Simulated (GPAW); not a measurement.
# P K ELNES/XANES of NbPS (Immm) from DFT, part 2 of 3

What does one-electron theory with a core hole give for the P K edge of NbPS (Immm)?

GPAW 26.7.0; X-ray absorption from dipole matrix elements to empty bands, plane-wave PAW LDA.

So far. Step 2 (The field without a hole): The mesh shows no gap, so the system is treated as a metal and the core electron is put at the Fermi level (neutral cell).

## (4) Spectrum with XCH, P atom 5

The holes are 5.8 Å apart. In GPAW the data set carries the hole's charge, so charge=0 means a charged cell and charge=-1 a neutral one. The excited electron is kept in the cell, where it fills the lowest empty states and screens the hole. After the field has converged, empty bands are computed with the density fixed and the dipole matrix elements are summed.

The absorber has 1 P at 2.22 Å, 1 P at 2.50 Å and 4 Nb at 2.58 Å (6-fold, site symmetry m2m).

The input, xas.py:

```python
import numpy as np
from ase import Atoms
from ase.parallel import parprint, paropen
from gpaw import GPAW, PW, FermiDirac, Mixer, MixerDif, setup_paths
from gpaw.test import gen
setup_paths.insert(0, '.')
gen('P', name='fch1s', xcname='LDA', corehole=(1, 0, 1), write_xml=True)
from gpaw.mpi import world
world.barrier()

atoms = Atoms('Nb4S4P4',
    cell=[[3.438, -4.725, 0],
     [3.438, 4.725, 0],
     [-1.719, 2.3625, 5.94]],
    scaled_positions=[[0.8732, 0.25, 0.2464],
     [0.3732, 0.75, 0.2464],
     [0.6268, 0.25, 0.7536],
     [0.1268, 0.75, 0.7536],
     [0.212, 0, 0.424],
     [0.712, 0.5, 0.424],
     [0.788, 0, 0.576],
     [0.288, 0.5, 0.576],
     [0.3675, 0.1325, 0],
     [0.8675, 0.6325, 0],
     [0.1325, 0.3675, 0],
     [0.6325, 0.8675, 0]],
    pbc=True)
atoms.calc = calc = GPAW(legacy_gpaw=True, mode=PW(430, force_complex_dtype=True), xc='LDA', setups={8: 'fch1s'},
    kpts={'size': (3, 3, 3), 'gamma': True}, occupations=FermiDirac(0.1),
    charge=-1, mixer=Mixer(0.1, 5, 50), maxiter=150,
    convergence={'density': 0.0001, 'eigenstates': 1e-6}, txt='scf.txt')
energy = atoms.get_potential_energy() + calc.get_reference_energy()
ef = calc.get_fermi_level()
out = dict(energy=energy, fermi=ef, forces=atoms.get_forces().tolist())
parprint(f'all-electron energy {energy:.4f} eV, Fermi level {ef:.4f} eV')
ev = np.array([[calc.get_eigenvalues(k, s) for k in range(len(calc.get_ibz_k_points()))] for s in range(calc.get_number_of_spins())])
out['homo'], out['lumo'], out['counts'] = ev[ev < ef].max(), ev[ev > ef].min(), sorted(set((ev < ef).sum((0, 2)).tolist()))
out['filled'] = (ev[:, 0] < ef).sum(1).tolist()

from ase.units import Ha
from gpaw.xas import dipole_matrix_elements
nb = int(calc.get_number_of_electrons() / 2) + 138
top, nb = nb, nb + 8 + nb // 12
nscf = calc.fixed_density(kpts={'size': (4, 4, 4), 'gamma': True}, nbands=nb,
    convergence={'bands': top, 'eigenstates': 1e-5}, maxiter=60, txt='nscf.txt')
cell = atoms.cell.array
ops = [cell.T @ U.T @ np.linalg.inv(cell.T) for U in nscf.wfs.kd.symmetry.op_scc]
E = np.arange(-6, 34, 0.1)
fwhm = np.interp(E, [4, 25], [0.9, 3.5])
Y, X, zero, highest = 0, 0, 1e9, 1e9
for spin in range(nscf.get_number_of_spins()):
    wfs = nscf.wfs
    A = dipole_matrix_elements(wfs.setups[8])
    eps = np.zeros((wfs.kd.nibzkpts, nb))
    d = np.zeros((3, A.shape[1], wfs.kd.nibzkpts, nb), complex)
    for kpt in wfs.kpt_u:
        if kpt.s == spin and 8 in kpt.P_ani:
            eps[kpt.k] = kpt.eps_n * Ha
            d[:, :, kpt.k] = (kpt.weight * wfs.nspins / 2) ** 0.5 * np.inner(A, kpt.P_ani[8])
    world.sum(eps)
    world.sum(d)
    T = np.einsum('amkn,bmkn->abkn', d, d.conj()).real
    T = sum(np.einsum('ai,ijkn,bj->abkn', R, T, R) for R in ops) / len(ops)
    empty = eps > ef
    zero, highest = min(zero, eps[empty].min()), min(highest, eps[:, top - 1].min())
    lines = [(eps, T, empty)] if spin == 0 else lines + [(eps, T, empty)]
for eps, T, empty in lines:
    f = np.einsum('aakn->akn', T).reshape(3, -1)
    x = eps.ravel() - zero
    w = np.interp(x, E, fwhm) / 2.35482
    g = np.exp(-0.5 * ((E[:, None] - x) / w) ** 2) / (w * (2 * np.pi) ** 0.5)
    Y = Y + (f * empty.ravel()) @ g.T
    X = X + (f * ~empty.ravel()) @ g.T
out.update(E=E.round(2).tolist(), xas=Y.tolist(), xes=X.tolist(), zero=zero, valid=highest - zero, nk=len(eps), nb=nb)
for i in range(0, len(E), 10):
    parprint(f'{E[i]:7.2f}', *(f'{v:10.3e}' for v in Y[:, i]))
import json
with paropen('out.json', 'w') as f:
    json.dump(out, f)
```

Launch:

```bash
$ OMP_NUM_THREADS=1 mpirun -n 2 gpaw python xas.py
```

Numbers of over 12 decimals in the logs are rounded to 6 here.

The log of the run:

```text
Input parameters:
  charge: -1
  convergence: {density: 0.0001,
                eigenstates: 1e-06}
  kpts: {gamma: True,
         size: (3, 3, 3)}
  maxiter: 150
  mixer: {backend: pulay,
          beta: 0.1,
          method: separate,
          nmaxold: 5,
          weight: 50}
  mode: {ecut: 430.0,
         force_complex_dtype: True,
         name: pw}
  occupations: {fixmagmom: False,
                name: fermi-dirac,
                width: 0.1}
  setups: {8: fch1s}

Initialize ...

[... PAW data sets ...]

Reference energy: -493413.318088  # eV

Spin-paired calculation

[... convergence settings ...]
Symmetries present (total): 2
  [... symmetry matrices ...]

27 k-points: 3 x 3 x 3 Monkhorst-Pack grid
10 k-points in the irreducible part of the Brillouin zone
       k-points in crystal coordinates                weights
   0:     0.00000000    0.00000000    0.00000000          1/27
   1:     0.00000000    0.00000000    0.33333333          2/27
   2:     0.00000000    0.33333333    0.00000000          2/27
   3:     0.00000000    0.33333333    0.33333333          4/27
   4:     0.33333333   -0.33333333    0.00000000          4/27
   5:     0.33333333   -0.33333333    0.33333333          2/27
   6:     0.33333333    0.00000000    0.00000000          4/27
   7:     0.33333333    0.00000000    0.33333333          2/27
   8:     0.33333333    0.33333333    0.00000000          4/27
   9:     0.33333333    0.33333333    0.33333333          2/27

Wave functions: Plane wave expansion
  Cutoff energy: 430.000 eV
  Number of coefficients (min, max): 3881, 3926
  Pulay-stress correction: 0.000000 eV/Ang^3 (de/decut=0.000000)
  Using FFTW library
  Wavefunction extrapolation:
    Improved wavefunction reuse through dual PAW basis

Occupation numbers: Fermi-Dirac:
  width: 0.1000  # eV

Eigensolver
   Davidson(niter=2)

Densities:
  Coarse grid: 32*28*32 grid
  Fine grid: 64*56*64 grid
  Total Charge: 0.000000

Density mixing:
  Method: separate
  Backend: pulay
  Linear mixing parameter: 0.1
  old densities: 5
  Width of damping distribution: 1.1
  Damping of long wavelength oscillations: 50

[... Hamiltonian set-up ...]
Number of atoms: 12
Number of atomic orbitals: 84
Number of bands in calculation: 63
Number of valence electrons: 97
Bands to converge: occupied

... initialized

Initializing position-dependent things.

Density initialized from atomic densities
Creating initial wave functions:
  63 bands from LCAO basis set

                Nb

              S
             Nb

         S S     SNb

             P        P
               Nb
            P       P

Atomic positions and initial magnetic moments

Positions:
   0 Nb     3.438000   -2.362500    1.463616    ( 0.0000,  0.0000,  0.0000)
   1 Nb     3.438000    2.362500    1.463616    ( 0.0000,  0.0000,  0.0000)
   2 Nb     1.719000   -0.000000    4.476384    ( 0.0000,  0.0000,  0.0000)
   3 Nb     1.719000    4.725000    4.476384    ( 0.0000,  0.0000,  0.0000)
   4 S      0.000000    0.000000    2.518560    ( 0.0000,  0.0000,  0.0000)
   5 S      3.438000    0.000000    2.518560    ( 0.0000,  0.0000,  0.0000)
   6 S      1.719000   -2.362500    3.421440    ( 0.0000,  0.0000,  0.0000)
   7 S      1.719000    2.362500    3.421440    ( 0.0000,  0.0000,  0.0000)
   8 P      1.719000   -1.110375    0.000000    ( 0.0000,  0.0000,  0.0000)
   9 P      5.157000   -1.110375    0.000000    ( 0.0000,  0.0000,  0.0000)
  10 P      1.719000    1.110375    0.000000    ( 0.0000,  0.0000,  0.0000)
  11 P      5.157000    1.110375    0.000000    ( 0.0000,  0.0000,  0.0000)

Unit cell:
           periodic     x           y           z      points  spacing
  1. axis:    yes    3.438000   -4.725000    0.000000    32     0.1574
  2. axis:    yes    3.438000    4.725000    0.000000    28     0.1986
  3. axis:    yes   -1.719000    2.362500    5.940000    32     0.1856

  Lengths:   5.843412   5.843412   6.619665
  Angles:   82.195190 116.191177 107.919301

Effective grid spacing dv^(1/3) = 0.1888

iter:   1  -121.504692
iter:   2  -115.318107   -0.78  -0.99
iter:   3  -110.897803   -0.41  -1.11
iter:   4  -110.994236   -1.91  -1.31
iter:   5  -110.510533   -1.29  -1.38
iter:   6  -110.549938   -1.86  -1.83
iter:   7  -110.475601   -2.23  -2.01
iter:   8  -110.466018   -2.61  -2.23
iter:   9  -110.454688c  -3.42  -2.46
iter:  10  -110.455303c  -3.76  -2.88
iter:  11  -110.454127c  -4.96  -2.95
iter:  12  -110.454096c  -4.98  -3.17
iter:  13  -110.454074c  -5.45  -3.45
iter:  14  -110.454092c  -6.32c -3.72
iter:  15  -110.454014c  -6.29c -3.80
iter:  16  -110.454032c  -7.27c -4.08c

Converged after 16 iterations.

Dipole moment: (-0.041655, 0.071339, -0.000000) |e|*Ang

Energy contributions relative to reference atoms: (reference = -493413.318088)

Kinetic:        +52.842407
Potential:      -71.069455
External:        +0.000000
XC:             -91.615324
Entropy (-ST):   -0.238311
Local:           -0.492505
SIC:             +0.000000
--------------------------
Free energy:   -110.573188
Extrapolated:  -110.454032

Showing only first 2 kpts
 Kpt  Band  Eigenvalues  Occupancy
  0    46      9.84038    1.97315
  0    47     10.16450    1.48386
  0    48     10.23649    1.16653
  0    49     10.26569    1.02207

  1    46      8.99636    1.99999
  1    47      9.98288    1.89292
  1    48     10.04717    1.80571
[...]
Fermi level: 10.27011

No gap
No difference between direct/indirect transitions

Forces in eV/Ang:
  0 Nb    0.15423    0.03949    0.07601
  1 Nb   -0.15754    0.07082    0.08864
  2 Nb    0.15423    0.03949   -0.07601
  3 Nb   -0.15754    0.07082   -0.08864
  4 S     0.02311   -0.00449    0.24862
  5 S    -0.02332   -0.07383    0.36362
  6 S     0.02311   -0.00449   -0.24862
  7 S    -0.02332   -0.07383   -0.36362
  8 P     0.01309   -0.90793    0.00000
  9 P    -0.00513   -0.82193    0.00000
 10 P     0.00336    1.41433    0.00000
 11 P    -0.00452    0.23693    0.00000
Scalar-relativistic atomic LDA calculation for P (Phosphorus, Z=15)
Core hole in 1s state (1s occupation: 1.0)
450 radial gridpoints.
|------------------------------------------------|
|------------------------------------------------|
[... the atom generator's iteration count ...]

Energy contributions:
-------------------------
Kinetic:     +261.768075
XC:           -17.966184
Potential:   -505.274962
-------------------------
Total:       -261.473071

state      eigenvalue         ekin         rmax
-----------------------------------------------
1s^1.0 :   -82.316117   109.824186        0.067
2s^2.0 :    -7.841975    17.549438        0.402
2p^6.0 :    -6.203561    17.373857        0.327
3s^2.0 :    -0.984498     2.880452        1.418
3p^3.0 :    -0.625684     2.280322        1.541
-----------------------------------------------
(units: Bohr and Hartree)

Generating PAW setup
Kinetic energy of the core from tauc = 249.749155
Cutoffs:
rc(s)=1.800
rc(p)=1.800
rc(d)=1.800
rc(vbar)=1.620
rc(comp)=1.800
rc(nct)=1.800

Kinetic energy of the core states: 249.166204
Charge: 1.0
Core electrons: 9.0
Valence electrons: 5.0
Pseudo-core charge: 0.082129
Shape function alpha=3.086
Pseudo-electron charge 5.474914
state    eigenvalue         norm
--------------------------------
3s(2) :    -0.984498     1.193424
*s    :     0.015502
3p(3) :    -0.625684     1.001979
*p    :     0.374316
*d    :     0.000000
--------------------------------

Diagonalizing with gridspacing h=0.050

state   all-electron     PAW
-------------------------------
3s:      -0.984498    -0.984928
3p:      -0.625684    -0.626173
*d:                   -0.152187
*f:                   -0.017358
-------------------------------
<dir> UserWarning: Initial realspace grid (28,28,32) inconsistent with symmetries.
  warnings.warn(
<dir> UserWarning: Using symmetrized grid: (32,28,32).

  warnings.warn('Using symmetrized grid: ({},{},{}).\n'.format(*N_c))
<dir> UserWarning: Initial realspace grid (28,28,32) inconsistent with symmetries.
  warnings.warn(
<dir> UserWarning: Using symmetrized grid: (32,28,32).

  warnings.warn('Using symmetrized grid: ({},{},{}).\n'.format(*N_c))
all-electron energy -493523.7721 eV, Fermi level 10.2701 eV
[...]
31.00  2.918e-06  2.454e-06  3.234e-06
  32.00  2.859e-06  2.306e-06  3.071e-06
  33.00  2.930e-06  2.323e-06  3.041e-06
```

The job ended after 3.7 min (2 MPI ranks of Arm Neoverse V2, shared host; peak memory 0.54 GiB; 7.5 min of CPU time).

The P K spectrum, P atom 5, excited-electron core hole (neutral cell) (energy from the lowest empty level; intensity scaled to a mean of 1 over the first 20 eV; polarised curves are means over the symmetry-equivalent atoms):

```csv
E (eV),isotropic,ε ∥ x,ε ∥ y,ε ∥ z
-2.0,0.00,0.00,0.00,0.00
-1.5,0.00,0.00,0.00,0.00
-1.0,0.00,0.00,0.00,0.00
-0.5,0.09,0.05,0.10,0.11
0.0,0.45,0.29,0.55,0.50
0.5,0.80,0.56,1.08,0.75
1.0,1.02,0.78,1.25,1.03
1.5,1.54,1.14,1.63,1.83
2.0,1.82,1.56,1.89,1.99
2.5,1.92,1.97,2.00,1.80
3.0,1.82,1.87,1.82,1.78
3.5,1.87,1.80,2.26,1.54
4.0,1.97,1.77,2.86,1.28
4.5,1.34,1.26,1.70,1.07
5.0,0.68,0.82,0.71,0.51
5.5,0.65,0.59,1.10,0.27
6.0,0.85,0.55,1.69,0.30
6.5,1.00,0.63,1.98,0.39
7.0,1.07,0.67,2.01,0.54
7.5,1.01,0.67,1.57,0.78
8.0,0.92,0.72,1.08,0.96
8.5,0.87,0.83,0.80,0.98
9.0,0.86,0.97,0.61,1.00
9.5,0.92,1.14,0.50,1.12
10.0,0.99,1.24,0.50,1.23
10.5,0.99,1.20,0.53,1.22
11.0,0.92,1.10,0.53,1.14
11.5,0.85,1.02,0.48,1.06
12.0,0.80,0.97,0.44,1.00
12.5,0.78,0.94,0.46,0.95
13.0,0.77,0.89,0.52,0.89
13.5,0.74,0.82,0.59,0.82
14.0,0.72,0.77,0.64,0.76
14.5,0.71,0.75,0.67,0.72
15.0,0.71,0.75,0.70,0.69
15.5,0.72,0.76,0.74,0.66
16.0,0.73,0.75,0.81,0.64
16.5,0.75,0.74,0.89,0.64
17.0,0.78,0.72,0.98,0.65
17.5,0.82,0.71,1.07,0.69
18.0,0.85,0.71,1.13,0.73
18.5,0.88,0.71,1.15,0.78
19.0,0.89,0.72,1.13,0.82
19.5,0.88,0.72,1.07,0.85
20.0,0.86,0.73,1.00,0.86
20.5,0.84,0.73,0.93,0.85
21.0,0.81,0.73,0.86,0.83
21.5,0.78,0.73,0.81,0.81
22.0,0.76,0.73,0.78,0.78
22.5,0.75,0.73,0.75,0.76
23.0,0.74,0.73,0.74,0.75
23.5,0.74,0.75,0.73,0.75
24.0,0.74,0.77,0.72,0.74
24.5,0.75,0.79,0.70,0.74
25.0,0.75,0.82,0.68,0.75
25.5,0.75,0.84,0.67,0.75
26.0,0.76,0.86,0.66,0.76
26.5,0.77,0.87,0.65,0.78
27.0,0.78,0.88,0.66,0.81
27.5,0.80,0.89,0.67,0.84
28.0,0.81,0.89,0.68,0.86
28.5,0.82,0.88,0.68,0.88
29.0,0.81,0.86,0.69,0.89
29.5,0.80,0.83,0.68,0.88
30.0,0.77,0.79,0.67,0.86
30.5,0.75,0.76,0.64,0.84
31.0,0.72,0.73,0.62,0.81
31.5,0.70,0.72,0.59,0.79
```

Main maxima below 24 eV (height): 2.6 eV (1.93), 3.9 eV (1.99), 7.0 eV (1.07), 10.2 eV (1.00) and 19.0 eV (0.89). A K edge sees empty p states on the absorber.

The total-energy difference is 2147.17 eV. One term is added: -15.84 eV, since the hole is spin-paired here and a spin-polarised one costs that much less in the free atom (computed apart). The photon energy is then 2131.33 eV. The functional leaves an error in such absolute values: in the free atom LDA prices this hole 8.5 eV below PBE (computed apart), and PBE is itself good to a few eV.

## (5) Cell without a hole, the energy reference

The cell and mesh change for the next run, so it gets a reference energy of its own.

The input, scf.py:

```python
import numpy as np
from ase import Atoms
from ase.parallel import parprint, paropen
from gpaw import GPAW, PW, FermiDirac, Mixer, MixerDif, setup_paths
from gpaw.test import gen
setup_paths.insert(0, '.')
gen('P', name='nch1s', xcname='LDA', corehole=(1, 0, 0), write_xml=True)
from gpaw.mpi import world
world.barrier()

atoms = Atoms('Nb2S2P2',
    cell=[[-3.438, 0, 0],
     [0, 4.725, 0],
     [1.719, -2.3625, -5.94]],
    scaled_positions=[[0.8768, 0.3768, 0.7536],
     [0.1232, 0.6232, 0.2464],
     [0.788, 0.788, 0.576],
     [0.212, 0.212, 0.424],
     [0.5, 0.765, 0],
     [0.5, 0.235, 0]],
    pbc=True)
atoms.calc = calc = GPAW(legacy_gpaw=True, mode=PW(430, force_complex_dtype=True), xc='LDA', setups={4: 'nch1s'},
    kpts={'size': (5, 5, 5), 'gamma': True}, occupations=FermiDirac(0.1),
    charge=0, mixer=Mixer(0.1, 5, 50), maxiter=150,
    convergence={'density': 0.0001, 'eigenstates': 1e-6}, txt='scf.txt')
energy = atoms.get_potential_energy() + calc.get_reference_energy()
ef = calc.get_fermi_level()
out = dict(energy=energy, fermi=ef, forces=atoms.get_forces().tolist())
parprint(f'all-electron energy {energy:.4f} eV, Fermi level {ef:.4f} eV')
ev = np.array([[calc.get_eigenvalues(k, s) for k in range(len(calc.get_ibz_k_points()))] for s in range(calc.get_number_of_spins())])
out['homo'], out['lumo'], out['counts'] = ev[ev < ef].max(), ev[ev > ef].min(), sorted(set((ev < ef).sum((0, 2)).tolist()))
out['filled'] = (ev[:, 0] < ef).sum(1).tolist()
import json
with paropen('out.json', 'w') as f:
    json.dump(out, f)
```

Launch:

```bash
$ OMP_NUM_THREADS=1 mpirun -n 2 gpaw python scf.py
```

The log of the run:

```text
Input parameters:
  convergence: {density: 0.0001,
                eigenstates: 1e-06}
  kpts: {gamma: True,
         size: (5, 5, 5)}
  maxiter: 150
  mixer: {backend: pulay,
          beta: 0.1,
          method: separate,
          nmaxold: 5,
          weight: 50}
  mode: {ecut: 430.0,
         force_complex_dtype: True,
         name: pw}
  occupations: {fixmagmom: False,
                name: fermi-dirac,
[...]
<dir> UserWarning: Initial realspace grid (18,24,32) inconsistent with symmetries.
  warnings.warn(
<dir> UserWarning: Using symmetrized grid: (32,32,32).

  warnings.warn('Using symmetrized grid: ({},{},{}).\n'.format(*N_c))
<dir> UserWarning: Initial realspace grid (18,24,32) inconsistent with symmetries.
  warnings.warn(
<dir> UserWarning: Using symmetrized grid: (32,32,32).

  warnings.warn('Using symmetrized grid: ({},{},{}).\n'.format(*N_c))
all-electron energy -247835.4962 eV, Fermi level 10.1972 eV
[key lines of the parts left out:]
Converged after 17 iterations.
Dipole moment: (-0.000000, -0.000000, 0.000000) |e|*Ang
Free energy:    -50.105772
Fermi level: 10.19715
```

Elapsed: 27 s, on 2 MPI ranks; peak memory 0.25 GiB; 53 s of CPU time.

[end of part 2 of 3]

[Banner, clock and machine lines of the logs are left out without a mark of their own.]

[Logs are printed without paths, hosts, clocks, repeated set-up lines and the standing remarks that a program may print on its own settings, such as how far it seeks lower states.]

[Hosts, paths, dates, database ids (printed as entryN), source tags and the programs' standing remarks are cut or masked in the printed files.]

[Lists of maxima count a maximum above −3 eV only where it reaches 4 % of the highest in the window and stands out from its surroundings by 2 % of it (1.5 % where it reaches 55 %); shoulders and weaker maxima are passed over, and of the rest the first, up to two pre-edge ones and the few strongest are named.]
